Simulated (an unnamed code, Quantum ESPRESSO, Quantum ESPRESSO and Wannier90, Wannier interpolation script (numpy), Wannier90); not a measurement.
# Ta: spin Hall conductivity from Wannier functions

Aim: the intrinsic spin Hall conductivity of Ta and its change with filling.

Method: PBE, plane waves, spinors with spin–orbit coupling; Wannier interpolation, in Quantum ESPRESSO and Wannier90.

## Step 1: The starting structure

It takes space group Im-3m (No. 229, cubic). Conventional cell: a = 3.303 Å, b = 3.303 Å, c = 3.303 Å, α = 90.00°, β = 90.00°, γ = 90.00°. Nearest to Ta lie 8 Ta at 2.86 Å.

The cell is taken from the Crystallography Open Database. 

## Step 2: SCF on spinors

A spin Hall current needs spin–orbit coupling here, so the states are spinors from the start. The run fixes the density and the energy scale for the windows of the Wannier step.

The input, scf.in:

```
&control
  calculation = 'scf', prefix = 'w', outdir = './tmp', pseudo_dir = './pseudo'
/
&system
  ibrav = 0, nat = 1, ntyp = 1
  ecutwfc = 49
  occupations = 'smearing', smearing = 'fd', degauss = 0.003675
  nbnd = 29
  noncolin = .true., lspinorb = .true.
/
&electrons
  conv_thr = 1e-09, mixing_beta = 0.4, mixing_mode = 'plain', electron_maxstep = 100
/
CELL_PARAMETERS angstrom
 -1.65128000 1.65128000 1.65128000
 1.65128000 -1.65128000 1.65128000
 1.65128000 1.65128000 -1.65128000
ATOMIC_SPECIES
 Ta 1.0 Ta.upf
ATOMIC_POSITIONS crystal
 Ta 0.00000000 0.00000000 0.00000000
K_POINTS automatic
 9 9 9 0 0 0
```

On the command line:

```
$ OMP_NUM_THREADS=1 mpirun -n 4 pw.x -nk 4 -in scf.in > scf.out
```

Log:

```text
[excerpt: banner, timings and solver notes left out]
Program PWSCF v.7.5 starts
     bravais-lattice index     =            0
     lattice parameter (alat)  =       5.4048  a.u.
     unit-cell volume          =     121.5399 (a.u.)^3
     number of atoms/cell      =            1
     number of atomic types    =            1
     number of electrons       =        13.00
     number of Kohn-Sham states=           29
     kinetic-energy cutoff     =      49.0000  Ry
     charge density cutoff     =     196.0000  Ry
     scf convergence threshold =      1.0E-09
     mixing beta               =       0.4000
     number of iterations used =            8  plain     mixing
     Exchange-correlation= PBE
                           (   1   4   3   4   0   0   0)
     Non magnetic calculation with spin-orbit
     celldm(1)=   5.404807  celldm(2)=   0.000000  celldm(3)=   0.000000
     celldm(4)=   0.000000  celldm(5)=   0.000000  celldm(6)=   0.000000
     crystal axes: (cart. coord. in units of alat)
               a(1) = (  -0.577350   0.577350   0.577350 )
               a(2) = (   0.577350  -0.577350   0.577350 )
               a(3) = (   0.577350   0.577350  -0.577350 )
     reciprocal axes: (cart. coord. in units 2 pi/alat)
               b(1) = ( -0.000000  0.866025  0.866025 )
               b(2) = (  0.866025 -0.000000  0.866025 )
               b(3) = (  0.866025  0.866025  0.000000 )
     PseudoPot. # 1 for Ta read from file:
     ./pseudo/Ta.upf
     Pseudo is Norm-conserving + core correction, Zval = 13.0
     Generated using ONCVPSP code by D. R. Hamann
     atomic species   valence    mass     pseudopotential
     Ta               13.00     1.00000     Ta( 1.00)
     48 Sym. Ops., with inversion, found
   Cartesian axes
     site n.     atom                  positions (alat units)
         1        Ta     tau(   1) = (   0.0000000   0.0000000   0.0000000  )
     number of k points=    35  Fermi-Dirac smearing, width (Ry)=  0.0037
                       cart. coord. in units 2pi/alat
        k(    1) = (   0.0000000   0.0000000   0.0000000), wk =   0.0013717
        k(    2) = (   0.0962250   0.0962250   0.0000000), wk =   0.0164609
        k(    3) = (   0.1924501   0.1924501   0.0000000), wk =   0.0164609
        k(    4) = (   0.2886751   0.2886751   0.0000000), wk =   0.0164609
        k(    5) = (   0.3849002   0.3849002   0.0000000), wk =   0.0164609
        k(    6) = (   0.1924501   0.0962250   0.0962250), wk =   0.0329218
        k(    7) = (   0.2886751   0.1924501   0.0962250), wk =   0.0658436
        k(    8) = (   0.3849002   0.2886751   0.0962250), wk =   0.0658436
[... cut ...]
    24.3663  24.3663  28.0544  28.0544  28.8012  28.8012  31.4529  31.4529
    37.7011  37.7011  39.0570  39.0570  41.2996
          k =-0.0000-0.0000 0.5774 (   707 PWs)   bands (ev):
   -48.3137 -48.3137 -21.3945 -21.3945 -12.8971 -12.8971 -12.7513 -12.7513
    15.6685  15.6685  15.9619  15.9619  20.6690  20.6690  21.2952  21.2952
    23.2893  23.2893  23.5559  23.5559  33.1129  33.1129  34.5569  34.5569
    34.7729  34.7729  40.0216  40.0216  42.9839
          k = 0.0000-0.0962 0.6736 (   707 PWs)   bands (ev):
   -48.2928 -48.2928 -21.4439 -21.4439 -13.0044 -13.0044 -12.8159 -12.8159
    15.3432  15.3432  15.5616  15.5616  21.0978  21.0978  21.7625  21.7625
    25.0170  25.0170  25.7138  25.7138  29.9293  29.9293  31.4438  31.4438
    36.9213  36.9213  40.1355  40.1356  40.8945
          k =-0.7698-0.0962-0.0962 (   703 PWs)   bands (ev):
   -48.2829 -48.2829 -21.4659 -21.4659 -13.0248 -13.0248 -12.8723 -12.8723
    15.1504  15.1504  15.2072  15.2072  21.2315  21.2315  24.0063  24.0063
    24.1855  24.1855  27.7581  27.7581  28.9287  28.9287  29.0406  29.0406
    37.0718  37.0718  40.3558  40.3558  40.4383
          k = 0.0000 0.0000 0.7698 (   691 PWs)   bands (ev):
   -48.2734 -48.2734 -21.4858 -21.4858 -12.9943 -12.9943 -12.9716 -12.9716
    14.8062  14.8062  14.8643  14.8643  23.4829  23.4829  24.2307  24.2307
    25.1172  25.1172  26.0179  26.0179  28.2823  28.2823  29.3048  29.3048
    35.0943  35.0943  40.9409  40.9409  41.3582
     the Fermi energy is    18.4882 ev
!    total energy              =    -130.46624259 Ry
     estimated scf accuracy    <          3.9E-12 Ry
     smearing contrib. (-TS)   =      -0.00136362 Ry
     internal energy E=F+TS    =    -130.46487897 Ry
     The total energy is F=E-TS. E is the sum of the following terms:
     one-electron contribution =     -16.90392184 Ry
     hartree contribution      =      14.69239769 Ry
     xc contribution           =     -29.70553133 Ry
     ewald contribution        =     -98.54782349 Ry
     convergence has been achieved in   8 iterations
     XML data file, charge density, pseudopotentials, collected wavefunctions
     Called by init_run:
     Called by electrons:
     Called by c_bands:
     Called by *egterg:
     Called by h_psi:
                                        0.00s GPU  (     324 calls)
     General routines
     Parallel routines
=------------------------------------------------------------------------------=
   JOB DONE.
=------------------------------------------------------------------------------=
=------------------------------------------------------------------------------=
   JOB DONE.
=------------------------------------------------------------------------------=
```

Wall time 9.9 s (4 MPI ranks of Arm Neoverse N1, shared host).

Numbers from this step:

| Item | Value |
| --- | --- |
| Fermi energy | 18.49 eV |

The run, held to time reversal, converged; its Fermi energy lies at 18.49 eV on this program's zero.

## Step 3: Reference path

A path that lies mostly off the mesh serves as the test of the interpolation.

The input, bands.in:

```
&control
  calculation = 'bands', prefix = 'w', outdir = './tmp', pseudo_dir = './pseudo', verbosity = 'low'
/
&system
  ibrav = 0, nat = 1, ntyp = 1
  ecutwfc = 49
  occupations = 'smearing', smearing = 'fd', degauss = 0.003675
  nbnd = 29
  noncolin = .true., lspinorb = .true.
/
&electrons
  conv_thr = 1e-09, mixing_beta = 0.4, mixing_mode = 'plain', electron_maxstep = 100, diago_full_acc = .true.
/
CELL_PARAMETERS angstrom
 -1.65128000 1.65128000 1.65128000
 1.65128000 -1.65128000 1.65128000
 1.65128000 1.65128000 -1.65128000
ATOMIC_SPECIES
 Ta 1.0 Ta.upf
ATOMIC_POSITIONS crystal
 Ta 0.00000000 0.00000000 0.00000000
K_POINTS crystal_b
6
 0.00000000 0.00000000 0.00000000 10
 0.50000000 -0.50000000 0.50000000 10
 0.00000000 0.00000000 0.50000000 10
 0.00000000 0.00000000 0.00000000 10
 0.25000000 0.25000000 0.25000000 10
 0.50000000 -0.50000000 0.50000000 10
```

On the command line:

```
$ OMP_NUM_THREADS=1 mpirun -n 4 pw.x -nk 4 -in bands.in > bands.out
```

Log:

```text
[excerpt: banner, timings and solver notes left out]
[banner, memory and clock lines left out]
     bravais-lattice index     =            0
     lattice parameter (alat)  =       5.4048  a.u.
     unit-cell volume          =     121.5399 (a.u.)^3
     number of atoms/cell      =            1
     number of atomic types    =            1
     number of electrons       =        13.00
     number of Kohn-Sham states=           29
     kinetic-energy cutoff     =      49.0000  Ry
     charge density cutoff     =     196.0000  Ry
     Exchange-correlation= PBE
[...]
25.0653  25.0653  26.5339  26.5339  28.1021  28.1021  28.3490  28.3490
    34.8441  34.8441  41.2652  41.2652  41.2921
          k = 0.0000 0.8660 0.0000 (   682 PWs)   bands (ev):
   -48.2681 -48.2681 -21.4972 -21.4972 -13.0019 -13.0019 -13.0019 -13.0019
    14.6591  14.6591  14.6591  14.6591  25.1351  25.1351  25.1351  25.1351
    25.4512  25.4512  25.7541  25.7541  27.7545  27.7545  27.7545  27.7545
    34.1703  34.1703  41.5506  41.5506  41.5506
     XML data file, pseudopotentials, collected wavefunctions
                                        0.00s GPU  (     497 calls)
                                        0.00s GPU  (     497 calls)
```

Run time: 9.7 s. Hardware: 4 MPI ranks; 39 s of CPU time.

## Step 4: States on the Wannier mesh

This interface needs every point of a uniform mesh, without symmetry, and many empty states for the outer window.

The input, nscf.in:

```
&control
  calculation = 'nscf', prefix = 'w', outdir = './tmp', pseudo_dir = './pseudo', verbosity = 'low'
/
&system
  ibrav = 0, nat = 1, ntyp = 1
  ecutwfc = 49
  occupations = 'smearing', smearing = 'fd', degauss = 0.003675
  nbnd = 46
  noncolin = .true., lspinorb = .true.
  nosym = .true., noinv = .true.
/
&electrons
  conv_thr = 1e-09, mixing_beta = 0.4, mixing_mode = 'plain', electron_maxstep = 100, diago_full_acc = .true.
/
CELL_PARAMETERS angstrom
 -1.65128000 1.65128000 1.65128000
 1.65128000 -1.65128000 1.65128000
 1.65128000 1.65128000 -1.65128000
ATOMIC_SPECIES
 Ta 1.0 Ta.upf
ATOMIC_POSITIONS crystal
 Ta 0.00000000 0.00000000 0.00000000
K_POINTS crystal
216
 0.0000000000 0.0000000000 0.0000000000 0.00462963
 0.0000000000 0.0000000000 0.1666666667 0.00462963
 0.0000000000 0.0000000000 0.3333333333 0.00462963
 ... (the rest of the uniform mesh)
```

On the command line:

```
$ OMP_NUM_THREADS=1 mpirun -n 4 pw.x -nk 4 -in nscf.in > nscf.out
```

Log:

```text
[excerpt: banner, timings and solver notes left out]
[banner, memory and clock lines left out]
     bravais-lattice index     =            0
     lattice parameter (alat)  =       5.4048  a.u.
     unit-cell volume          =     121.5399 (a.u.)^3
     number of atoms/cell      =            1
     number of atomic types    =            1
     number of electrons       =        13.00
     number of Kohn-Sham states=           46
     kinetic-energy cutoff     =      49.0000  Ry
     charge density cutoff     =     196.0000  Ry
[...]
Dense  grid:     5481 G-vectors     FFT dimensions: (  25,  25,  25)
     The potential is recalculated from file :
     ./tmp/w.save/charge-density
     Starting wfcs are   20 randomized atomic wfcs +   26 random wfcs
     Band Structure Calculation
     End of band structure calculation
     Number of k-points >= 100: set verbosity='high' to print the bands.
     the Fermi energy is    18.4000 ev
     (compare with:    18.4882 eV, computed in scf)
     XML data file, pseudopotentials, collected wavefunctions
                                        0.00s GPU  (    2032 calls)
                                        0.00s GPU  (    2032 calls)
```

Elapsed: 74 s, on 4 MPI ranks; 4.9 min of CPU time.

## Step 5: The interface to Wannier90

Overlaps between neighbouring points give spreads and the position operator; the spin matrices serve the spin current.

The input, pw2wan.in:

```
&inputpp
  outdir = './tmp', prefix = 'w', seedname = 'w'
  write_mmn = .true., write_amn = .true., write_spn = .true., spn_formatted = .true.
/
```

On the command line:

```
$ OMP_NUM_THREADS=1 mpirun -n 4 pw2wannier90.x -in pw2wan.in > pw2wannier90.out
```

Log:

```text
[excerpt: banner, timings and solver notes left out]
[banner, memory and clock lines left out]
     Reading nscf_save data
     ./tmp/w.save/
     IMPORTANT: XC functional enforced from input :
     Exchange-correlation= PBE
                           (   1   4   3   4   0   0   0)
     Any further DFT definition will be discarded
     Please, verify this is what you really want
     Reading collected, re-writing distributed wavefunctions
      Spin CASE ( non-collinear )
  Wannier mode is: standalone
  -----------------
  *** Reading nnkp
  -----------------
[...]
0.000000    0.000000    0.000000  1  1  1    1.000000
[... cut ...]
  *** Compute  A projections
  Number of local k points =      216
  AMN calculated
  ---------------
  *** Compute  M
  ---------------
  Number of local k points =      216
  MMN calculated
  ------------------
  *** Compute  Spin
  ------------------
  Number of local k points =      216
  SPIN calculated
  *** Orbital terms are not computed
  *** SHC terms are not computed
  ----------------
  *** Write bands
  ----------------
  *** Plot info is not printed
  *** Parity info is not printed
  ------------
  *** Stop pp
  ------------
     Internal routines:
     Internal routines:
```

It took 28 s on 4 MPI ranks.

## Step 6: Wannier90

The subspace is chosen for smoothness across the zone with the frozen states kept; with no localisation steps the functions are the projections of the trial orbitals on that subspace.

The input, w.win:

```
num_wann = 18
num_bands = 38
exclude_bands = 1-8
dis_win_max = 58.65
dis_froz_max = 21.49
dis_num_iter = 40
dis_conv_tol = 1e-7
dis_mix_ratio = 0.8
num_iter = 0
conv_tol = 1e-6
conv_window = 4
num_print_cycles = 50
guiding_centres = true
spinors = true
spn_formatted = true
write_u_matrices = true
begin projections
f=0.000000,0.000000,0.000000:s;p;d
end projections
begin unit_cell_cart
ang
 -1.65128000 1.65128000 1.65128000
 1.65128000 -1.65128000 1.65128000
 1.65128000 1.65128000 -1.65128000
end unit_cell_cart
begin atoms_frac
Ta 0.00000000 0.00000000 0.00000000
end atoms_frac
mp_grid = 6 6 6
begin kpoints
 0.0000000000 0.0000000000 0.0000000000
 0.0000000000 0.0000000000 0.1666666667
 0.0000000000 0.0000000000 0.3333333333
 ... (the rest of the uniform mesh)
end kpoints
```

On the command line:

```
$ OMP_NUM_THREADS=1 mpirun -n 4 wannier90.x w > wannier90.out
```

Log:

```text
[excerpt: banners, tables of k-points and intermediate centres left out]
                                    SYSTEM
                                    ------
                              Lattice Vectors (Ang)
                    a_1    -1.651280   1.651280   1.651280
                    a_2     1.651280  -1.651280   1.651280
                    a_3     1.651280   1.651280  -1.651280
                   Unit Cell Volume:      18.01035  (Ang^3)
                        Reciprocal-Space Vectors (Ang^-1)
                    b_1    -0.000000   1.902520   1.902520
                    b_2     1.902520  -0.000000   1.902520
                    b_3     1.902520   1.902520  -0.000000
 *----------------------------------------------------------------------------*
 |   Site       Fractional Coordinate          Cartesian Coordinate (Ang)     |
 +----------------------------------------------------------------------------+
 | ta   1   0.00000   0.00000   0.00000   |    0.00000   0.00000   0.00000    |
 *----------------------------------------------------------------------------*
                                ------------
                                K-POINT GRID
                                ------------
[... cut ...]
 Final State
  WF centre and spread    1  ( -0.000000, -0.000000, -0.000000 )     2.21078997
  WF centre and spread    2  ( -0.000000,  0.000000,  0.000000 )     2.21078997
  WF centre and spread    3  ( -0.000000, -0.000000,  0.000000 )     2.41488144
  WF centre and spread    4  ( -0.000000,  0.000000, -0.000000 )     2.41488144
  WF centre and spread    5  (  0.000000, -0.000000, -0.000000 )     2.41501078
  WF centre and spread    6  (  0.000000,  0.000000,  0.000000 )     2.41501078
  WF centre and spread    7  (  0.000000,  0.000000, -0.000000 )     2.41501078
  WF centre and spread    8  ( -0.000000, -0.000000,  0.000000 )     2.41501078
  WF centre and spread    9  ( -0.000000, -0.000000, -0.000000 )     1.32453754
  WF centre and spread   10  ( -0.000000,  0.000000,  0.000000 )     1.32453754
  WF centre and spread   11  ( -0.000000, -0.000000, -0.000000 )     1.10364113
  WF centre and spread   12  ( -0.000000,  0.000000, -0.000000 )     1.10364113
  WF centre and spread   13  ( -0.000000, -0.000000, -0.000000 )     1.10364113
  WF centre and spread   14  ( -0.000000,  0.000000,  0.000000 )     1.10364113
  WF centre and spread   15  (  0.000000, -0.000000, -0.000000 )     1.32454209
  WF centre and spread   16  ( -0.000000,  0.000000,  0.000000 )     1.32454209
  WF centre and spread   17  (  0.000000,  0.000000, -0.000000 )     1.10364167
  WF centre and spread   18  ( -0.000000,  0.000000,  0.000000 )     1.10364166
  Sum of centres and spreads ( -0.000000, -0.000000, -0.000000 )    30.83139303
         Spreads (Ang^2)       Omega I      =    17.957854751
        ================       Omega D      =     0.003535341
                               Omega OD     =    12.870002942
    Final Spread (Ang^2)       Omega Total  =    30.831393035
 Writing checkpoint file w.chk... done
 *---------------------------------------------------------------------------*
 |                               PLOTTING                                    |
 *---------------------------------------------------------------------------*
 *===========================================================================*
 *===========================================================================*
 All done: wannier90 exiting
```

Wannier90's subspace iteration was stopped at its cap, which is common practice; the check of the interpolation is the first test of the model.

Numbers from this step:

* gauge-invariant spread: 17.96 Å²
* diagonal spread: 0.003535 Å²
* off-diagonal spread: 12.87 Å²
* total spread: 30.83 Å²

(Continued in part 2 of 3.)

[Logs and program files are shortened in this print: banners, set-up blocks, solver, clock and traceback lines can be left out without a mark of their own.]

[Logs are printed without paths, hosts, clocks, repeated set-up lines and the standing remarks that a program may print on its own settings, such as how far it seeks lower states.]

[Hosts, paths, dates, database ids (printed as entryN), source tags and the programs' standing remarks are cut or masked in the printed files.]

[Where a cell is said to come from a database of computed structures, the database is the Materials Project.]

[Lattice constants of own cells that a recipe calls measured were typed without a cited source.]
